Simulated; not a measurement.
# Collinear magnetic orders of NiPtF6

Does NiPtF6 prefer parallel or opposed moments?

Calculated with an electronic-structure code; PBEsol with U = 7.8 eV on Ni d; plane-wave spin-polarised DFT, collinear, default PAW files, self-consistent single point.

## Step 1: Starting point

It takes space group R-3 (No. 148, trigonal). Conventional cell: a = 4.930 Å, b = 4.930 Å, c = 13.680 Å, α = 90.00°, β = 90.00°, γ = 120.00°. Nearest to Ni lie 6 F at 1.96 Å. Nearest to Pt lie 6 F at 1.90 Å. Nearest to F lie 1 Pt at 1.90 Å and 1 Ni at 1.96 Å. Farther neighbours and most contacts between anions are not listed.

## Step 2: Run 1 (ferro +)

The density is converged from the given moments; the state reached depends on that start.

All moments start parallel, the simplest order.

input.yaml reads:

```yaml
crystal:
  lattice:
    - [2.465, 1.4231684136, 4.56]
    - [-2.465, 1.4231684136, 4.56]
    - [0.0, -2.8463368271, 4.56]
  atoms:
    - { symbol: Ni, position: [0.5, 0.5, 0.5], spin: 2.0 }
    - { symbol: Pt, position: [0.0, 0.0, 0.0] }
    - { symbol: F, position: [0.242, 0.627, 0.882] }
    - { symbol: F, position: [0.882, 0.242, 0.627] }
    - { symbol: F, position: [0.627, 0.882, 0.242] }
    - { symbol: F, position: [0.758, 0.373, 0.118] }
    - { symbol: F, position: [0.118, 0.758, 0.373] }
    - { symbol: F, position: [0.373, 0.118, 0.758] }
magnetization:
  spin_polarized: true
kpoints:
  mp_grid: { grid: [8, 8, 8] }
hamiltonian:
  xc: pbesol
  hubbard:
    sites: [{ species: Ni, l: d, u_eff: 7.8 }]
    projectors: ortho-atomic
scf:
  occupations: { method: fermi_dirac, width: 0.05 }
checkpoint:
  write: ground.run
  compress: false
  write_wavefunctions: false
  write_every: 100000
output:
  write_density: true
  write_potential: true
  elf: true
  volumetric_format: npy
```

The run is started by

```sh
> dft run input.yaml --threads 4 --pin off --max-ram 8192MiB --backend cpu --events-out ev --progress --plain --runs-dir out
```

Numbers of over 12 decimals in the logs are rounded to 6 here.

Log:

```text
Engine: dft, aarch64-unknown-linux-gnu
Pseudopotentials: kind: paw
Pseudopotential: Ni, paw, valence charge 18, recommended cutoff 420 eV (normal), Ni.paw
Pseudopotential: Pt, paw, valence charge 18, recommended cutoff 420 eV (normal), Pt.paw
Pseudopotential: F, paw, valence charge 7, recommended cutoff 420 eV (normal), F.paw
Functional definition: PBEsol
  exchange = pbesol_x
  correlation = pbesol_c
Crystal: 8 atoms, lattice volume = 95.982 Å³
Basis set: ecut = 420 eV, 1857 PW (Γ)
Bands: 48, of which v1, the nominal top of the filled ones, is band 39 counted from 1 (38 counted from 0)
Symmetry: 6 space group operations
Space group: R-3 (ITA 148), of the structure as read, at distance tolerance 4.6e-5 Å
Magnetic group: BNS 148.17 (UNI 1247), of the structure as read, at distance tolerance 4.6e-5 Å
k-points: 90 of 512
Non-local potential: Ni, projectors of the file, l = 0: 3, l = 1: 2, l = 2: 3, l = 3: 1
Non-local potential: Pt, projectors of the file, l = 0: 3, l = 1: 2, l = 2: 2, l = 3: 1
Non-local potential: F, projectors of the file, l = 0: 2, l = 1: 2, l = 2: 1
PAW form: soft (Blöchl's): semilocal exchange-correlation on the pseudo side does not see the compensation charge
PAW frozen core: Ni, regenerated for the run's functional, and the local potential with it (the file was generated under x = pbe(κ = 0.804, μ = 0.219515), c = pbe(β = 0.066725))
PAW frozen core: Pt, regenerated for the run's functional, and the local potential with it (the file was generated under x = pbe(κ = 0.804, μ = 0.219515), c = pbe(β = 0.066725))
PAW frozen core: F, regenerated for the run's functional, and the local potential with it (the file was generated under x = pbe(κ = 0.804, μ = 0.219515), c = pbe(β = 0.066725))
PAW one-centre angular grid: Ni, 590 points (default); XC on 64 Gauss nodes
PAW one-centre angular grid: Pt, 590 points (default); XC on 64 Gauss nodes
PAW one-centre angular grid: F, 110 points (default); XC on 64 Gauss nodes
Initial density: superposition of atomic densities (chi_scale 0.1, normalization cell, long waves kept (reshape's long-wave potential 0.04 eV rms))
Starting moments: Σ|m| = 2 μB on 1 of 8 sites
Initial wavefunctions: pseudopotential atomic-orbital guess
Functional: x = pbesol(κ = 0.804, μ = 0.123457), c = pbesol(β = 0.046)
SCF iter   1: F=—  HF=-23007.596325 eV  |F-HF|=—  |Δ(HF+E_count)|=         —  Δρ=2.71e-1 (↑9.92e-2 ↓2.71e-1)  dr2=1.07e2  dr2_m=7.97e0  M=0.091 μB ∫|m|=0.127 μB  β_m=0.30  ethr=3.10e-3  ⟨swp⟩=6.1  Hψ=34319  notcnv=0
preconditioner: auto → Kerker (q_TF=auto, 2.636 Å⁻¹)  [metal: Δε(μ)=0.003 eV  Ē_g=16.513 eV  σ=0.050 eV  W_gap=0.02  n_scr=26 (ndim 8)  ℏωp=29.8 eV  f_vac=0.138  D(μ)=8.46/eV (n_scr^D=106)]
spin=Collinear: Kerker preconditioning applied to the charge; magnetization (m = ρ↑ − ρ↓) channel mixes plain (no charge-response kernel on spin).
SCF iter   2: F=—  HF=-22986.760449 eV  |F-HF|=—  |Δ(HF+E_count)|=    2.08e1  Δρ=1.42e-1 (↑4.31e-2 ↓1.42e-1)  dr2=3.89e1  dr2_m=3.11e0  M=0.574 μB ∫|m|=0.604 μB  β_m=0.30  ethr=3.10e-3  ⟨swp⟩=4.0  Hψ=23866  notcnv=0  defer=555
SCF iter   3: F=—  HF=-22986.026286 eV  |F-HF|=—  |Δ(HF+E_count)|=   7.34e-1  Δρ=2.68e-1 (↑9.78e-2 ↓2.68e-1)  dr2=9.24e1  dr2_m=7.56e0  M=2.834 μB ∫|m|=3.311 μB  β_m=1.00  ethr=3.10e-3  ⟨swp⟩=4.0  Hψ=19667  notcnv=0  defer=534
SCF iter   4: F=—  HF=-22979.924274 eV  |F-HF|=—  |Δ(HF+E_count)|=    6.10e0  Δρ=1.16e-1 (↑6.40e-2 ↓1.16e-1)  dr2=6.78e0  dr2_m=6.29e0  M=1.954 μB ∫|m|=1.970 μB  β_m=0.30  ethr=3.10e-3  ⟨swp⟩=3.9  Hψ=22474  notcnv=0  defer=383
SCF iter   5: F=—  HF=-22982.580576 eV  |F-HF|=—  |Δ(HF+E_count)|=    2.66e0  Δρ=8.29e-2 (↑2.01e-2 ↓8.29e-2)  dr2=4.69e0  dr2_m=2.12e0  M=1.988 μB ∫|m|=2.011 μB  β_m=0.30  ethr=3.10e-3  ⟨swp⟩=2.9  Hψ=18258  notcnv=0  defer=512
SCF iter   6: F=—  HF=-22983.041601 eV  |F-HF|=—  |Δ(HF+E_count)|=   4.61e-1  Δρ=2.94e-2 (↑1.25e-2 ↓2.94e-2)  dr2=4.13e-1  dr2_m=3.08e-1  M=2.000 μB ∫|m|=2.046 μB  β_m=1.00  ethr=3.10e-3  ⟨swp⟩=2.0  Hψ=12396  notcnv=0  defer=512
SCF iter   7: F=—  HF=-22983.901664 eV  |F-HF|=—  |Δ(HF+E_count)|=   8.60e-1  Δρ=1.11e-2 (↑9.25e-3 ↓1.11e-2)  dr2=5.90e-2  dr2_m=5.11e-2  M=2.000 μB ∫|m|=2.064 μB  β_m=1.00  ethr=5.30e-4  ⟨swp⟩=2.1  Hψ=16811  notcnv=0  defer=499
SCF iter   8: F=—  HF=-22984.323405 eV  |F-HF|=—  |Δ(HF+E_count)|=   4.22e-1  Δρ=7.72e-3 (↑2.86e-3 ↓7.72e-3)  dr2=3.91e-2  dr2_m=1.39e-2  M=2.000 μB ∫|m|=2.063 μB  β_m=1.00  ethr=7.56e-5  ⟨swp⟩=2.6  Hψ=12199  notcnv=0  defer=509
SCF iter   9: F=—  HF=-22984.614895 eV  |F-HF|=—  |Δ(HF+E_count)|=   2.91e-1  Δρ=2.52e-3 (↑2.45e-3 ↓2.52e-3)  dr2=1.35e-2  dr2_m=2.15e-3  M=2.000 μB ∫|m|=2.058 μB  β_m=1.00  ethr=5.02e-5  ⟨swp⟩=2.1  Hψ=14912  notcnv=0  defer=573
SCF iter  10: F=—  HF=-22984.795107 eV  |F-HF|=—  |Δ(HF+E_count)|=   1.80e-1  Δρ=3.31e-3 (↑9.47e-4 ↓3.31e-3)  dr2=1.91e-2  dr2_m=1.66e-3  M=2.000 μB ∫|m|=2.054 μB  β_m=0.30  ethr=1.73e-5  ⟨swp⟩=2.2  Hψ=15586  notcnv=0  defer=568
[...]
spin-set hold released at iteration 10 (site moments contracting): the magnetisation degrees of freedom join the quasi-Newton model from the next iteration; the mixer history was flushed
[...]
SCF iter  16: F=—  HF=-22985.045803 eV  |F-HF|=—  |Δ(HF+E_count)|=   1.49e-3  Δρ=5.48e-4 (↑2.66e-4 ↓5.48e-4)  dr2=2.08e-4  dr2_m=4.64e-5  M=2.000 μB ∫|m|=2.044 μB  β_m=0.35  ethr=3.47e-7  ⟨swp⟩=2.0  Hψ=13609  notcnv=0  defer=608
SCF iter  17: F=—  HF=-22985.047347 eV  |F-HF|=—  |Δ(HF+E_count)|=   1.54e-3  Δρ=4.19e-4 (↑7.34e-5 ↓4.19e-4)  dr2=5.21e-5  dr2_m=3.61e-5  M=2.000 μB ∫|m|=2.044 μB  β_m=0.60  ethr=2.67e-7  ⟨swp⟩=2.0  Hψ=14755  notcnv=0  defer=608
SCF iter  18: F=—  HF=-22985.049643 eV  |F-HF|=—  |Δ(HF+E_count)|=   2.30e-3  Δρ=1.72e-4 (↑4.70e-5 ↓1.72e-4)  dr2=1.32e-5  dr2_m=5.98e-6  M=2.000 μB ∫|m|=2.044 μB  β_m=0.98  ethr=6.68e-8  ⟨swp⟩=2.4  Hψ=15568  notcnv=0  defer=608
SCF iter  19: F=—  HF=-22985.050107 eV  |F-HF|=—  |Δ(HF+E_count)|=   4.64e-4  Δρ=6.04e-5 (↑3.18e-5 ↓6.04e-5)  dr2=3.48e-6  dr2_m=7.33e-7  M=2.000 μB ∫|m|=2.044 μB  β_m=0.99  ethr=1.70e-8  ⟨swp⟩=2.5  Hψ=15777  notcnv=0  defer=608
SCF iter  20: F=—  HF=-22985.050119 eV  |F-HF|=—  |Δ(HF+E_count)|=   1.19e-5  Δρ=6.20e-5 (↑8.18e-6 ↓6.20e-5)  dr2=1.11e-6  dr2_m=8.33e-7  M=2.000 μB ∫|m|=2.044 μB  β_m=1.00  ethr=4.46e-9  ⟨swp⟩=2.0  Hψ=15246  notcnv=0  defer=619
SCF iter  21: F=—  HF=-22985.050123 eV  |F-HF|=—  |Δ(HF+E_count)|=   4.10e-6  Δρ=3.00e-5 (↑6.63e-6 ↓3.00e-5)  dr2=4.82e-7  dr2_m=1.67e-7  M=2.000 μB ∫|m|=2.044 μB  β_m=1.00  ethr=1.42e-9  ⟨swp⟩=2.1  Hψ=13586  notcnv=0  defer=619
SCF iter  22: F=—  HF=-22985.050125 eV  |F-HF|=—  |Δ(HF+E_count)|=   1.80e-6  Δρ=1.19e-5 (↑1.19e-5 ↓1.17e-5)  dr2=1.98e-7  dr2_m=2.46e-8  M=2.000 μB ∫|m|=2.044 μB  β_m=0.93  ethr=6.18e-10  ⟨swp⟩=2.0  Hψ=14984  notcnv=0  defer=619
SCF iter  23: F=-22985.050125 eV  HF=-22985.050125 eV  |F-HF|=2.18e-8  |Δ(HF+E_count)|=   9.73e-8  Δρ=4.72e-6 (↑2.02e-6 ↓4.72e-6)  dr2=3.08e-8  dr2_m=3.32e-9  M=2.000 μB ∫|m|=2.044 μB  ethr=1.28e-10  ⟨swp⟩=10.8  Hψ=34508  notcnv=0
SCF 1 converged in 23 iterations: F = -22985.050125 eV  dr2 = 3.08e-8
  greatest PAW one-centre occupation: 1.002 electrons in one spin orbital (limit 2), on the Ni atom at site 0 (counted from 0), in its partial waves of l = 1
Symmetry: 2 space group operations
k-points: 260 of 512
Initial density: read from a saved state, or passed on in memory by an earlier SCF of this step, an earlier step, the calling program or the single point that the run made first
Starting moments: Σ|m| = 2 μB on 1 of 8 sites; this step starts from the density that it was given
Initial wavefunctions: those read from a saved state, or passed on in memory by an earlier step or the calling program
iter 1 solved again at ethr=3.96e-11 eV; its pass at ethr=1.28e-6 eV (dr2=3.09e-8 eV) is discarded
SCF iter   1: F=—  HF=-22985.050125 eV  |F-HF|=—  |Δ(HF+E_count)|=         —  Δρ=4.72e-6 (↑2.01e-6 ↓4.72e-6)  dr2=3.09e-8  dr2_m=3.32e-9  M=2.000 μB ∫|m|=2.044 μB  ethr=3.96e-11  ⟨swp⟩=1.0  Hψ=105588  notcnv=0
preconditioner: auto → Resta (q_TF=auto, 2.636 Å⁻¹)  ε∞=4.4  [insulator: Δε(μ)=2.458 eV  Ē_g=16.224 eV  σ=0.050 eV  W_gap=1.00  n_scr=26 (ndim 8)  ℏωp=29.8 eV  f_vac=0.197  D(μ)=0.00/eV (n_scr^D=0)  ε∞_Penn≈4.4]
spin=Collinear: Resta preconditioning applied to the charge; magnetization (m = ρ↑ − ρ↓) channel mixes plain (no charge-response kernel on spin).
an SCF along what the orbitals of the run's state read of its open shells (or to have them read: on a GPU, or by another smearing), with 4 of the crystal's symmetry operations given up (260 k-points in place of 90), reached no lower state that the run goes on to. This is no proof of a minimum
SCF converged after 23 iterations
Magnetization: 2.0000 μB (40.0000 up, 38.0000 down)
Absolute magnetization: 2.0434 μB (∫|ρ↑−ρ↓|, with the PAW one-centre terms)
Spin contamination: 0.0047 ħ² per cell (⟨S²⟩ above its minimum at these occupations)
Per-site moments (μB) at R_I (Å): [(1.746306, 0.807602), (0.026463, 0.783721), (0.020280, 0.783721), (0.020280, 0.783721), (0.020280, 0.783721), (0.020280, 0.783721), (0.020280, 0.783721), (0.020280, 0.783721)]
Free energy (F): -22985.050125 eV
Harris-Foulkes:  -22985.050125 eV  (|F-HF|=2.18e-8)
Internal energy: -22985.050125 eV  (E = F + TS)
E sigma→0 (E₀):  -22985.050125 eV
Fermi energy:    6.891200 eV
--- Per-component energies (eV) ---
  E_band       = -1146.341971
  E_kinetic    = 2142.178171
  E_local      = -11147.785416  (includes V_loc(G=0)·N_el)
  E_nonlocal   = 1291.779157
  E_hartree    = 4407.016115
  E_xc         = -807.981275
  E_vxc        = -1008.860638  (∫ρ·V_xc dr)
  E_hubbard    = 0.814988  (on-site DFT+U / exact-exchange correction)
  E_vhub       = -30.258513  (the Hubbard potential's part of the band-sum identity)
  E_paw        = -12073.755203  (= ΣΔE_a)
  E_vpaw       = -1207.452340  (= ΣTr[D̂ρ^β])
  E_aug_tail   = 0.012340  (compensation charges beyond the density's cutoff)
  E_ewald      = -6798.067927
  E_core_change = 0.738926  (= ΣΔE_core)
  E_smearing   = -0.000000  (= −TS)
  E_closure    = 0.000000  (closes the sum)
  Σ components = -22985.050125   (vs F -22985.050125, Δ=0.00e0)
--- Band table (eV; the first three rows and the last of 180) ---
  k-point 0 ↑: bands = [... 35 lower, 3.2769, 3.2769, 5.2971, 5.4683, 5.4683, 8.9857, 8.9857, 10.7284, ... 5 higher]
  k-point 1 ↑: bands = [... 35 lower, 3.2793, 3.3107, 5.3001, 5.4220, 5.4574, 8.9114, 8.9318, 10.9896, ... 5 higher]
  k-point 2 ↑: bands = [... 35 lower, 3.2859, 3.3684, 5.2813, 5.2884, 5.4453, 8.7197, 8.8054, 11.7035, ... 5 higher]
  k-point 89 ↓: bands = [... 35 lower, 5.3485, 5.3942, 5.3942, 8.5368, 8.5368, 10.1875, 10.1875, 13.3019, ... 5 higher]
Occupation matrices written to <dir>
```

Elapsed: 77 s, on 4 threads of Arm Neoverse V1, shared host; peak memory 3.8 GiB; 4.8 min of CPU time.

In the SCF lines HF is the Harris–Foulkes energy and dr2 the Hartree energy of the density residual, in eV; the loop may stop once dr2 is under the threshold and the program's other checks hold. Hψ counts applications of the Hamiltonian.

Site moment by atom:

```
atom  site moment (μB)
 Ni1              1.75
 Pt2              0.03
  F3              0.02
  F4              0.02
  F5              0.02
  F6              0.02
  F7              0.02
  F8              0.02
```

The run ends ferromagnetic, with moments up to 1.75 μB.

Spin density in the ac plane of the conventional cell at fractional y = 0.333, with atoms of Ni and Pt and F within 0.2 Å of it.

Ten even steps from '_' (0.0 e/Å³) to '@' (3.9 e/Å³), each cell a mean:
```
____________________________
____________________________
____________________________
________________==@@==______
________________..++==______
____________________________
____________________________
____________________________
____________________________
____________________________
____________________________
____________________________
____________________________
____________________________
____________________________
____________________________
____________________________
____________________________
____________________________
____________________________
____________________________
____________________________
____________________________
____________________________
```
Columns run along a (4.9 Å), rows up along c (13.7 Å), edges of the conventional cell, whose origin can differ from the input's. Atoms in or near the plane, at fractional coordinates: Ni at (0.67, 0.83), Pt at (0.67, 0.33), F at (0.96, 0.42), F at (0.01, 0.75), F at (0.04, 0.08), F at (0.38, 0.25), F at (0.32, 0.92), F at (0.30, 0.58).

Valence density in the ac plane of the conventional cell at fractional y = 0.333, with atoms of Ni and Pt and F within 0.2 Å of it. It is the smooth field of the valence electrons, not physical close to the nuclei.

Ten steps, logarithmic in the rise over the least value, from '_' (0 e/Å³) to '@' (34 e/Å³), each cell a mean:
```
______..::::..______________
____..==****==..____________
____..--++++--::--==--..____
________......--##@@%%==..__
::..__________--##%%##--..::
**==..__________..::....==**
**--..________________..--++
....______________________..
____..::--::________________
__..--**##++::______________
____--++**==::______________
______......________________
::..____________________..::
**--..____________....::==**
++--..______..::==++==--==**
..__________::==**##**==::..
______..::--::==**##**==::__
____..--**##++::::----..____
______--++**==..____________
________......______________
--::..____________________..
##**--..________________::++
**++--..________________..==
......____________________..
```
Columns run along a (4.9 Å), rows up along c (13.7 Å), edges of the conventional cell, whose origin can differ from the input's. Atoms in or near the plane, at fractional coordinates: Ni at (0.67, 0.83), Pt at (0.67, 0.33), F at (0.96, 0.42), F at (0.01, 0.75), F at (0.04, 0.08), F at (0.38, 0.25), F at (0.32, 0.92), F at (0.30, 0.58).

ELF in the ac plane of the conventional cell at fractional y = 0.333, with atoms of Ni and Pt and F within 0.2 Å of it. It is the smooth field of the valence electrons, not physical close to the nuclei.

Ten even steps from '0' (0.00) to '9' (0.81), each cell a mean:
```
00136763000000
00499996100000
00599882132100
10135422465310
76200012464136
99610000121388
98400000000599
42111000000145
01367641000000
03887994000000
03898983000000
00245420000001
63100000000368
99400000121598
99500013575378
43100137887534
00157643688731
00599884354210
00379995110000
10014552000000
77410000000036
88940000000389
88730000000379
44210000000024
```
Columns run along a (4.9 Å), rows up along c (13.7 Å), edges of the conventional cell, whose origin can differ from the input's. Atoms in or near the plane, at fractional coordinates: Ni at (0.67, 0.83), Pt at (0.67, 0.33), F at (0.96, 0.42), F at (0.01, 0.75), F at (0.04, 0.08), F at (0.38, 0.25), F at (0.32, 0.92), F at (0.30, 0.58).

(Part 1 of 2 ends here.)

[Logs and program files are shortened in this print: banners, set-up blocks, solver, clock and traceback lines can be left out without a mark of their own.]

[Logs are printed without paths, hosts, clocks, repeated set-up lines and the standing remarks that a program may print on its own settings, such as how far it seeks lower states.]

[Hosts, paths, dates, database ids (printed as entryN), source tags and the programs' standing remarks are cut or masked in the printed files.]

[Where a cell is said to come from a database of computed structures, the database is the Materials Project.]
